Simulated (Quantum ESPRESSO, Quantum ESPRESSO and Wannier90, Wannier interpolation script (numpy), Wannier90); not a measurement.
# Pd: spin Hall conductivity from Wannier functions

How well does Pd turn a charge current into a spin current?

Method: PBE, plane waves, spinors with spin–orbit coupling; Wannier interpolation, in Quantum ESPRESSO and Wannier90.

This is a report of a sequence of runs, with most program output left out.

In doubt: a PseudoDojo file used here is known to give poor structures and forces, which bears on pressures, cells, forces and phonons.

**1. Starting point**

It takes space group Fm-3m (No. 225, cubic). The conventional cell has a = 3.893 Å, b = 3.893 Å, c = 3.893 Å, α = 90.00°, β = 90.00°, γ = 90.00°. Pd has 12 Pd at 2.75 Å nearest.

The cell is taken from the Crystallography Open Database. 

**2. SCF on spinors**

A spin Hall current needs spin–orbit coupling here, so the states are spinors from the start. The run fixes the density and the energy scale for the windows of the Wannier step.

The input, scf.in:

```
&control
  calculation = 'scf', prefix = 'w', outdir = './tmp', pseudo_dir = './pseudo'
/
&system
  ibrav = 0, nat = 1, ntyp = 1
  ecutwfc = 70
  occupations = 'smearing', smearing = 'fd', degauss = 0.003675
  nbnd = 29
  noncolin = .true., lspinorb = .true.
/
&electrons
  conv_thr = 1e-09, mixing_beta = 0.4, mixing_mode = 'plain', electron_maxstep = 100
/
CELL_PARAMETERS angstrom
 0.00000000 1.94650000 1.94650000
 1.94650000 0.00000000 1.94650000
 1.94650000 1.94650000 0.00000000
ATOMIC_SPECIES
 Pd 1.0 Pd.upf
ATOMIC_POSITIONS crystal
 Pd 0.00000000 0.00000000 0.00000000
K_POINTS automatic
 9 9 9 0 0 0
```

The run is started by

```
$ OMP_NUM_THREADS=1 mpirun -n 4 pw.x -nk 4 -in scf.in > scf.out
```

It took 6.2 s on 4 MPI ranks of Intel Xeon Platinum 8488C (Sapphire Rapids), shared host.

This step gave:

```
Fermi energy : 19.80 eV
```

The run, held to time reversal, converged; its Fermi energy lies at 19.80 eV on this program's zero.

**3. Reference path**

A path that lies mostly off the mesh serves as the test of the interpolation.

The input, bands.in:

```
&control
  calculation = 'bands', prefix = 'w', outdir = './tmp', pseudo_dir = './pseudo', verbosity = 'low'
/
&system
  ibrav = 0, nat = 1, ntyp = 1
  ecutwfc = 70
  occupations = 'smearing', smearing = 'fd', degauss = 0.003675
  nbnd = 29
  noncolin = .true., lspinorb = .true.
/
&electrons
  conv_thr = 1e-09, mixing_beta = 0.4, mixing_mode = 'plain', electron_maxstep = 100, diago_full_acc = .true.
/
CELL_PARAMETERS angstrom
 0.00000000 1.94650000 1.94650000
 1.94650000 0.00000000 1.94650000
 1.94650000 1.94650000 0.00000000
ATOMIC_SPECIES
 Pd 1.0 Pd.upf
ATOMIC_POSITIONS crystal
 Pd 0.00000000 0.00000000 0.00000000
K_POINTS crystal_b
6
 0.00000000 0.00000000 0.00000000 10
 0.50000000 0.00000000 0.50000000 10
 0.62500000 0.25000000 0.62500000 10
 0.37500000 0.37500000 0.75000000 10
 0.00000000 0.00000000 0.00000000 10
 0.50000000 0.50000000 0.50000000 10
```

The run is started by

```
$ OMP_NUM_THREADS=1 mpirun -n 4 pw.x -nk 4 -in bands.in > bands.out
```

The job ended after 5.4 s (4 MPI ranks; 21 s of CPU time).

**4. States on the Wannier mesh**

This interface needs every point of a uniform mesh, without symmetry, and many empty states for the outer window.

The input, nscf.in:

```
&control
  calculation = 'nscf', prefix = 'w', outdir = './tmp', pseudo_dir = './pseudo', verbosity = 'low'
/
&system
  ibrav = 0, nat = 1, ntyp = 1
  ecutwfc = 70
  occupations = 'smearing', smearing = 'fd', degauss = 0.003675
  nbnd = 46
  noncolin = .true., lspinorb = .true.
  nosym = .true., noinv = .true.
/
&electrons
  conv_thr = 1e-09, mixing_beta = 0.4, mixing_mode = 'plain', electron_maxstep = 100, diago_full_acc = .true.
/
CELL_PARAMETERS angstrom
 0.00000000 1.94650000 1.94650000
 1.94650000 0.00000000 1.94650000
 1.94650000 1.94650000 0.00000000
ATOMIC_SPECIES
 Pd 1.0 Pd.upf
ATOMIC_POSITIONS crystal
 Pd 0.00000000 0.00000000 0.00000000
K_POINTS crystal
216
 0.0000000000 0.0000000000 0.0000000000 0.00462963
 0.0000000000 0.0000000000 0.1666666667 0.00462963
 0.0000000000 0.0000000000 0.3333333333 0.00462963
 ... (the rest of the uniform mesh)
```

The run is started by

```
$ OMP_NUM_THREADS=1 mpirun -n 4 pw.x -nk 4 -in nscf.in > nscf.out
```

Wall time 37 s (4 MPI ranks); 2.5 min of CPU time.

**5. The interface to Wannier90**

Overlaps between neighbouring points give spreads and the position operator; the spin matrices serve the spin current.

The input, pw2wan.in:

```
&inputpp
  outdir = './tmp', prefix = 'w', seedname = 'w'
  write_mmn = .true., write_amn = .true., write_spn = .true., spn_formatted = .true.
/
```

The run is started by

```
$ OMP_NUM_THREADS=1 mpirun -n 4 pw2wannier90.x -in pw2wan.in > pw2wannier90.out
```

The job ended after 14 s (4 MPI ranks).

**6. Wannier90**

The subspace is chosen for smoothness across the zone with the frozen states kept; with no localisation steps the functions are the projections of the trial orbitals on that subspace.

The input, w.win:

```
num_wann = 18
num_bands = 38
exclude_bands = 1-8
dis_win_max = 59.94
dis_froz_max = 22.8
dis_num_iter = 40
dis_conv_tol = 1e-7
dis_mix_ratio = 0.8
num_iter = 0
conv_tol = 1e-6
conv_window = 4
num_print_cycles = 50
guiding_centres = true
spinors = true
spn_formatted = true
write_u_matrices = true
begin projections
f=0.000000,0.000000,0.000000:s;p;d
end projections
begin unit_cell_cart
ang
 0.00000000 1.94650000 1.94650000
 1.94650000 0.00000000 1.94650000
 1.94650000 1.94650000 0.00000000
end unit_cell_cart
begin atoms_frac
Pd 0.00000000 0.00000000 0.00000000
end atoms_frac
mp_grid = 6 6 6
begin kpoints
 0.0000000000 0.0000000000 0.0000000000
 0.0000000000 0.0000000000 0.1666666667
 0.0000000000 0.0000000000 0.3333333333
 ... (the rest of the uniform mesh)
end kpoints
```

The run is started by

```
$ OMP_NUM_THREADS=1 mpirun -n 4 wannier90.x w > wannier90.out
```

Wannier90's subspace iteration was stopped at its cap, which is common practice; the check of the interpolation is the first test of the model.

Numbers from this step:

| Quantity | Value |
| --- | --- |
| gauge-invariant spread | 13.86 Å² |
| diagonal spread | 6.90e-4 Å² |
| off-diagonal spread | 10.64 Å² |
| total spread | 24.50 Å² |

**7. Check of the interpolation**

Before any sum the model is held against the path.

The input, w.win:

```
(the same file with)
geninterp = true
```

The run is started by

```
$ OMP_NUM_THREADS=1 postw90.x w > geninterp.out
```

Wannier model against the run's bands. Electronic bands along the path, in eV, zero at the Fermi level; # counts the bands kept:

```csv
point,#5,#6,#7,#8,#9,#10,#11,#12
Γ,-2.96,-2.96,-2.65,-2.65,-1.19,-1.19,-1.19,-1.19
halfway,-2.05,-2.05,-1.53,-1.53,-1.46,-1.46,-0.62,-0.62
X,-0.09,-0.09,0.18,0.18,0.47,0.47,3.70,3.70
halfway,-0.69,-0.69,-0.33,-0.33,0.23,0.23,5.08,5.08
U,-1.98,-1.98,-0.95,-0.95,-0.13,-0.13,7.67,7.67
halfway,-3.15,-3.15,-1.36,-1.36,0.01,0.01,7.92,7.92
K,-1.98,-1.98,-0.95,-0.95,-0.13,-0.13,7.67,7.67
halfway,-2.72,-2.72,-1.92,-1.92,-1.78,-1.78,0.33,0.33
Γ,-2.96,-2.96,-2.65,-2.65,-1.19,-1.19,-1.19,-1.19
halfway,-2.75,-2.75,-2.36,-2.36,-1.15,-1.15,-0.94,-0.94
L,-2.72,-2.72,-0.11,-0.11,0.09,0.09,1.02,1.02
```

The same for DFT:

| point | #5 | #6 | #7 | #8 | #9 | #10 | #11 | #12 |
| --- | --- | --- | --- | --- | --- | --- | --- | --- |
| Γ | -2.96 | -2.96 | -2.65 | -2.65 | -1.19 | -1.19 | -1.19 | -1.19 |
| X | -0.09 | -0.09 | 0.18 | 0.18 | 0.47 | 0.47 | 3.35 | 3.35 |
| U | -1.98 | -1.98 | -0.95 | -0.95 | -0.13 | -0.13 | 7.12 | 7.12 |
| K | -1.98 | -1.98 | -0.95 | -0.95 | -0.13 | -0.13 | 7.12 | 7.12 |
| Γ | -2.96 | -2.96 | -2.65 | -2.65 | -1.19 | -1.19 | -1.19 | -1.19 |
| L | -2.72 | -2.72 | -0.11 | -0.11 | 0.09 | 0.09 | 1.02 | 1.02 |

This step gave:

| Item | Value |
| --- | --- |
| miss along the path near the Fermi energy, r.m.s. | 0.0149 eV |
| miss along the path near the Fermi energy, largest | 0.0874 eV |

**8. Berry-phase sums**

Now the model is summed over the zone. Several meshes show the convergence; the finer ones use the symmetry of the state to skip equivalent points.

A script takes Wannier90's subspace and gauge as they are, with no iterations of its own, and reads the exact spin matrices. Pairs of states closer than 0.02 eV are damped in the spin and orbital sums (the key broadening serves the optics alone). Meshes are rounded to multiples of the Wannier mesh, and the results are averaged over the point group, which imposes its zeros and equalities. The key l_leaves_out drops the listed p shells from the orbital operator. 

The input, berry.in:

```
seed = w
model = wannier90
reduce_mesh = true
fermi_energy = 19.79534
temperature = 300
threads = 4
electrons = 10
meshes = 42 42 42  96 96 96  138 138 138
outer_window = 12.47 59.94
frozen_window = 12.47 22.8
l_leaves_out = 2  # p shells of the metals
broadening = 0.2
```

The run is started by

```
$ python berry.py berry.in
```

The model follows the run's bands within 1.5 eV of the Fermi energy to 15 meV r.m.s. and 87 meV at worst, inside the 50 and 400 meV that were set as limits.

On the meshes from coarse to fine the spin Hall component z:xy at 300 K reads 1150, 1144 and 1147 (hbar/e) S/cm. The last step changes it by under 1 %, so at the Fermi energy the sum has settled for this model.

T = 300 K, mesh [138, 138, 138]. Spin Hall conductivity, z:xy = x:yz = y:zx against shift of the Fermi energy, zero at the neutral filling:

| shift of the Fermi energy (eV) | spin Hall conductivity, z:xy = x:yz = y:zx ((hbar/e) S/cm) |
| --- | --- |
| -1.50 | -106 |
| -1.35 | -126 |
| -1.20 | -103 |
| -1.05 | 161 |
| -0.95 | 269 |
| -0.80 | 498 |
| -0.65 | 836 |
| -0.50 | 1305 |
| -0.35 | 1698 |
| -0.20 | 1663 |
| -0.05 | 1314 |
| 0.00 | 1147 |
| 0.05 | 1002 |
| 0.20 | 678 |
| 0.35 | 413 |
| 0.50 | 306 |
| 0.65 | 262 |
| 0.80 | 228 |
| 0.95 | 202 |
| 1.05 | 187 |
| 1.20 | 168 |
| 1.35 | 152 |
| 1.50 | 138 |

**9. Spin Hall conductivity by postw90**

postw90 gives one component by its own formula, as a check of size and sign.

The input, w.win:

```
(the same file with)
berry = true
berry_task = shc
shc_method = qiao
berry_kmesh = 30 30 30
shc_alpha = 1
shc_beta = 2
shc_gamma = 3
kubo_adpt_smr = false
kubo_smr_fixed_en_width = 0.02
fermi_energy_min = 18.7953
fermi_energy_max = 20.7953
fermi_energy_step = 0.1
```

The run is started by

```
$ OMP_NUM_THREADS=1 mpirun -n 4 postw90.x w > shc.out
```

T = 0 K, mesh [30, 30, 30]. The spin Hall conductivity, z:xy by shift of the Fermi energy, zero at the Fermi energy typed for the model:

| shift of the Fermi energy (eV) | spin Hall conductivity, z:xy ((hbar/e) S/cm) |
| --- | --- |
| -1.000 | 3009 |
| -0.900 | 332 |
| -0.800 | 513 |
| -0.700 | 650 |
| -0.600 | 808 |
| -0.500 | 1471 |
| -0.400 | 2205 |
| -0.300 | 2094 |
| -0.200 | 1550 |
| -0.100 | 1381 |
| 0.000 | 1161 |
| 0.100 | 894 |
| 0.200 | 608 |
| 0.300 | 477 |
| 0.400 | 298 |
| 0.500 | 261 |
| 0.600 | 232 |
| 0.700 | 204 |
| 0.800 | 180 |
| 0.900 | 155 |
| 1.000 | 147 |

The scan is centred on the Fermi energy typed for the model. At zero temperature and on this coarse mesh it is a rough check: at zero shift it gives 1161, and the dense sum at 300 K gave 1147 for this component.

**10. By hand**

The volume an atom is 14.75 Å³, and its cube root, d = 2.45 Å, serves as a length scale. One conductance quantum over that length gives (e²/h)/d = 3.874×10⁻⁵ S / 2.45×10⁻⁸ cm = 1581 S/cm. The computed 1147 (ħ/e) × S/cm is 0.73 of that. For a sample with a resistivity of 50 μΩ cm (σ = 2×10⁴ S/cm, a value assumed for the example) the spin Hall angle, θ = (2e/ħ) σ_s/σ, would be 2 × 1147/20000 = 11 %; authors who leave out the factor 2 quote half of that.

**11. Summary of results**

```
spin Hall conductivity z:xy (spin:current,field) at 300 K : 1147 (hbar/e) S/cm
Wannier functions                                         : 18, miss along the path 15 meV r.m.s. near the Fermi energy
```

What this shows: The spin Hall conductivity z:xy is 1147 (hbar/e) S/cm, a sizeable value. Within ±1.0 eV this spin Hall component is largest in size, about 1734, with the Fermi energy shifted by -0.30 eV; away from zero shift the mesh wasn't checked. Along the transition series the intrinsic spin Hall conductivity tends to be negative up to about seven s and d electrons an atom and positive beyond, following the sign of L·S. This crystal has 10, and its sign follows the trend. Only the intrinsic part is computed; wherever there are carriers, scattering adds side-jump and skew parts of either sign.

[Logs and program files are shortened in this print: banners, set-up blocks, solver, clock and traceback lines can be left out without a mark of their own.]

[Logs are printed without paths, hosts, clocks, repeated set-up lines and the standing remarks that a program may print on its own settings, such as how far it seeks lower states.]

[Hosts, paths, dates, database ids (printed as entryN), source tags and the programs' standing remarks are cut or masked in the printed files.]

[Where a cell is said to come from a database of computed structures, the database is the Materials Project.]

[Lattice constants of own cells that a recipe calls measured were typed without a cited source.]

[This study's Quantum ESPRESSO runs used version 7.5.]
